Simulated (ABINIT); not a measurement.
## A GW run on KCl (Sylvite) in ABINIT, with inputs changed

Aim: change inputs of a GW run on KCl (Sylvite) and see what moves.

Method: PBE and many-body steps on it, plane waves, in ABINIT 10.8.3.

Most raw output is cut from this account.

### 1. Starting point

It takes space group Fm-3m (No. 225, cubic). The conventional cell has a = 6.293 Å, b = 6.293 Å, c = 6.293 Å, α = 90.00°, β = 90.00°, γ = 90.00°. Nearest to K lie 6 Cl at 3.15 Å. Nearest to Cl lie 6 K at 3.15 Å. Farther neighbours and most contacts between anions are not listed.

As a file:

```cif
data_structure
_symmetry_space_group_name_H-M 'P 1'
_symmetry_Int_Tables_number 1
_cell_length_a 4.4498
_cell_length_b 4.4498
_cell_length_c 4.4498
_cell_angle_alpha 60.000
_cell_angle_beta 60.000
_cell_angle_gamma 60.000
_cell_volume 62.30
loop_
_atom_site_label
_atom_site_type_symbol
_atom_site_fract_x
_atom_site_fract_y
_atom_site_fract_z
_atom_site_occupancy
K1 K 0.00000 0.00000 0.00000 1
Cl2 Cl 0.50000 0.50000 0.50000 1
```

The cell and positions come from the Crystallography Open Database and are kept as given unless a step says otherwise.

### 2. Screening, 4×4×4 mesh, 242 bands, screening to 217.7 eV

This step: ABINIT 10.8.3; RPA screening on PBE, plane waves, norm-conserving pseudopotentials.

The RPA dielectric matrix is built and inverted for each q.

The input, run.abi:

```
acell 3*1.0 Angstrom
rprim 
  -0.000000000000 3.146470000000 3.146470000000
  3.146470000000 0.000000000000 3.146470000000
  3.146470000000 3.146470000000 -0.000000000000
ntypat 2
znucl 19 17
natom 2
typat 1 2
xred 
  0.000000000000 0.000000000000 0.000000000000
  0.500000000000 0.500000000000 0.500000000000
pp_dirpath "pseudos"
pseudos "K.upf, Cl.upf"
ecut 33
ngkpt 4 4 4
nshiftk 1
shiftk 0 0 0
kptopt 1
chksymbreak 0
istwfk *1
occopt 1
irdwfk 1
optdriver 3
nband 242
ecuteps 8
inclvkb 2
awtr 1
symchi 1
indata_prefix "in"
outdata_prefix "out"
tmpdata_prefix "tmp"
```

Command:

```sh
OMP_NUM_THREADS=1 mpirun -n 4 abinit run.abi > log
```

The job ended after 1.9 min (4 MPI ranks of Arm Neoverse V1, shared host; peak memory 2.1 GiB; 7.5 min of CPU time).

This step gave:

| Property | Result |
| --- | --- |
| ε∞ with local fields, on this mesh, along the program's q direction | 2.178 |
| the same without local fields | 2.586 |
| plasma frequency | 18.82 eV |
| plane waves in the screening matrix | 459 |

Local fields lower ε∞ by 16 %.

### 3. Base

The self-energy is evaluated for the states that the input lists, and the levels follow from it, in one-shot runs by the linearised quasiparticle equation.

This step: G0W0 on PBE, plane waves, norm-conserving pseudopotentials.

Edit run.abi of step 2 so:

```diff
@@ -23,8 +23,15 @@
 irdwfk 1
-optdriver 3
+optdriver 4
 nband 242
+gwcalctyp 0
+ecutsigx 33
+symsigma 1
+nkptgw 1
+kptgw 
+  0.0000000000 0.0000000000 0.0000000000
+bdgw 
+  6 12
 ecuteps 8
-inclvkb 2
-awtr 1
-symchi 1
+irdscr 1
+ppmodel 1
 indata_prefix "in"
```

Wall time 37 s (4 MPI ranks); peak memory 2.3 GiB.

Numbers from this step:

* G0W0 gap on the points computed: 8.141 eV
* starting gap on the mesh: 5.190 eV
* k of the valence top: 0, 0, 0
* k of the conduction bottom: 0, 0, 0
* Z at the valence top: 0.807
* Z at the conduction bottom: 0.873
* least direct G0W0 gap on the computed points: 8.141 eV

The gap on the mesh goes from 5.19 eV to 8.14 eV, a correction of +2.95 eV.

### 4. Scissors in G

Edit run.abi of step 3 so:

```diff
@@ -36,2 +36,3 @@
 ppmodel 1
+mbpt_sciss 1.0 eV
 indata_prefix "in"
```

Elapsed: 37 s, on 4 MPI ranks; peak memory 2.3 GiB.

This step gave:

```yaml
g0w0_gap_on_the_points_computed: 8.222 eV
starting_gap_on_the_mesh: 5.190 eV
k_of_the_valence_top: 0, 0, 0
k_of_the_conduction_bottom: 0, 0, 0
z_at_the_valence_top: 0.809
z_at_the_conduction_bottom: 0.873
least_direct_g0w0_gap_on_the_computed_points: 8.222 eV
```

### 5. Exchange cutoff

Edit run.abi of step 4 so:

```diff
@@ -26,3 +26,3 @@
 gwcalctyp 0
-ecutsigx 33
+ecutsigx 5
 symsigma 1
@@ -36,3 +36,2 @@
 ppmodel 1
-mbpt_sciss 1.0 eV
 indata_prefix "in"
```

Wall time 12 s (4 MPI ranks); peak memory 1.3 GiB.

Numbers from this step:

```yaml
g0w0_gap_on_the_points_computed: 8.039 eV
starting_gap_on_the_mesh: 5.190 eV
k_of_the_valence_top: 0, 0, 0
k_of_the_conduction_bottom: 0, 0, 0
z_at_the_valence_top: 0.809
z_at_the_conduction_bottom: 0.873
least_direct_g0w0_gap_on_the_computed_points: 8.039 eV
```

### 6. Fewer bands in the self-energy

Edit run.abi of step 5 so:

```diff
@@ -24,5 +24,5 @@
 optdriver 4
-nband 242
+nband 18
 gwcalctyp 0
-ecutsigx 5
+ecutsigx 33
 symsigma 1
```

Run time: 5.6 s. Hardware: 4 MPI ranks; peak memory 0.91 GiB; 22 s of CPU time.

This step gave:

```yaml
g0w0_gap_on_the_points_computed: 7.459 eV
starting_gap_on_the_mesh: 5.190 eV
k_of_the_valence_top: 0, 0, 0
k_of_the_conduction_bottom: 0, 0, 0
z_at_the_valence_top: 0.827
z_at_the_conduction_bottom: 0.885
least_direct_g0w0_gap_on_the_computed_points: 7.459 eV
```

### 7. Broadening of the poles

Edit run.abi of step 6 so:

```diff
@@ -24,3 +24,3 @@
 optdriver 4
-nband 18
+nband 242
 gwcalctyp 0
@@ -36,2 +36,3 @@
 ppmodel 1
+zcut 0.5 eV
 indata_prefix "in"
```

It took 37 s on 4 MPI ranks; peak memory 2.3 GiB; 2.5 min of CPU time.

Numbers from this step:

```
G0W0 gap on the points computed              : 8.141 eV
starting gap on the mesh                     : 5.190 eV
k of the valence top                         : 0, 0, 0
k of the conduction bottom                   : 0, 0, 0
least direct G0W0 gap on the computed points : 8.141 eV
```

Against G0W0 in ABINIT (4×4×4 mesh, 242 bands, screening to 217.7 eV, Godby-Needs plasmon pole), the gap moves by +0.000 eV.

### 8. No symmetry in the self-energy

Edit run.abi of step 7 so:

```diff
@@ -27,3 +27,3 @@
 ecutsigx 33
-symsigma 1
+symsigma 0
 nkptgw 1
@@ -36,3 +36,2 @@
 ppmodel 1
-zcut 0.5 eV
 indata_prefix "in"
```

Run time: 4.7 min. Hardware: 4 MPI ranks; peak memory 2.3 GiB; 19 min of CPU time.

Numbers from this step:

* G0W0 gap on the points computed: 8.141 eV
* starting gap on the mesh: 5.190 eV
* k of the valence top: 0, 0, 0
* k of the conduction bottom: 0, 0, 0
* least direct G0W0 gap on the computed points: 8.141 eV

Against G0W0 in ABINIT (4×4×4 mesh, 242 bands, screening to 217.7 eV, Godby-Needs plasmon pole), the gap moves by +0.000 eV.

### 9. A keyword of another program

Edit run.abi of step 8 so:

```diff
@@ -27,3 +27,3 @@
 ecutsigx 33
-symsigma 0
+symsigma 1
 nkptgw 1
@@ -36,2 +36,3 @@
 ppmodel 1
+nomega 100
 indata_prefix "in"
```

Elapsed: 0.74 s, on 4 MPI ranks; peak memory 0.05 GiB.

The run stopped with an error after 0.74 s.

The program's words: Found token: `NOMEGA` in the input file. This name is not one of the registered input variable names (see Action: check your input file. Perhaps you mistyped the input variable, or specified "img", although this was not permitted for this input variable.

The fault put into this input: a keyword of another program.

### 10. Unknown plasmon-pole model

Edit run.abi of step 9 so:

```diff
@@ -35,4 +35,3 @@
 irdscr 1
-ppmodel 1
-nomega 100
+ppmodel 7
 indata_prefix "in"
```

It took 2.6 s on 4 MPI ranks; peak memory 0.21 GiB.

The run stopped with an error after 2.6 s.

The program's words: Wrong ppm%model: 7

The fault put into this input: unknown plasmon-pole model.

### 11. Side by side

Times are wall times on 4 MPI ranks of Arm Neoverse V1, shared host, good to a factor of about two. A run's time includes the screening step that it read.

```csv
run,mesh,bands,screening cutoff (eV),DFT gap (eV),gap on the mesh (eV),direct (eV),ε∞ used,time
base,4×4×4,242,217.7,5.190,8.141,8.141,2.18,2.5 min
scissors in G,4×4×4,242,217.7,5.190,8.222,8.222,2.18,2.5 min
exchange cutoff,4×4×4,242,217.7,5.190,8.039,8.039,2.18,2.1 min
fewer bands in the self-energy,4×4×4,18,217.7,5.190,7.459,7.459,2.18,2 min
broadening of the poles,4×4×4,242,217.7,5.190,8.141,8.141,2.18,2.5 min
no symmetry in the self-energy,4×4×4,242,217.7,5.190,8.141,8.141,2.18,6.5 min
```

### 12. Outcome

* base: 8.141 eV
* scissors in G: 8.222 eV
* exchange cutoff: 8.039 eV
* fewer bands in the self-energy: 7.459 eV
* broadening of the poles: 8.141 eV
* no symmetry in the self-energy: 8.141 eV
* known limits: not at the basis limit

In words: Scissors in G: +0.081 eV against base (keys changed: mbpt_sciss). Exchange cutoff: −0.102 eV against base (keys changed: ecutsigx). Fewer bands in the self-energy: −0.682 eV against base (keys changed: nband). Broadening of the poles: no change against base (keys changed: zcut). No symmetry in the self-energy: no change against base (keys changed: symsigma). Bands and cutoff are finite, so the gap is not at the basis limit. The miss can reach some tenths of an eV and take either sign; the mesh is an error of its own. In the G0W0 runs levels were corrected at 1 k point alone, so a gap called «on the mesh» is the least over those, and an edge elsewhere would be missed.

[Paths, hosts, dates, memory and timing lines, banners, echoed tables and standing remarks are left out of the program output.]

[Logs are printed without paths, hosts, clocks, repeated set-up lines and the standing remarks that a program may print on its own settings, such as how far it seeks lower states.]

[Runs of the session that timed out or met a known fault of the program may be left out.]

[Hosts, paths, dates, database ids (printed as entryN), source tags and the programs' standing remarks are cut or masked in the printed files.]

[G0W0 gaps are taken among the corrected bands and points alone; a level outside them can change the order at an edge.]

[Where the unnamed code stands beside ABINIT at settings called matched, ABINIT's density can come from a denser mesh and the files from another edition; pairs whose starting gaps differed by over 0.03 eV were left out, so agreement reads better than it is.]
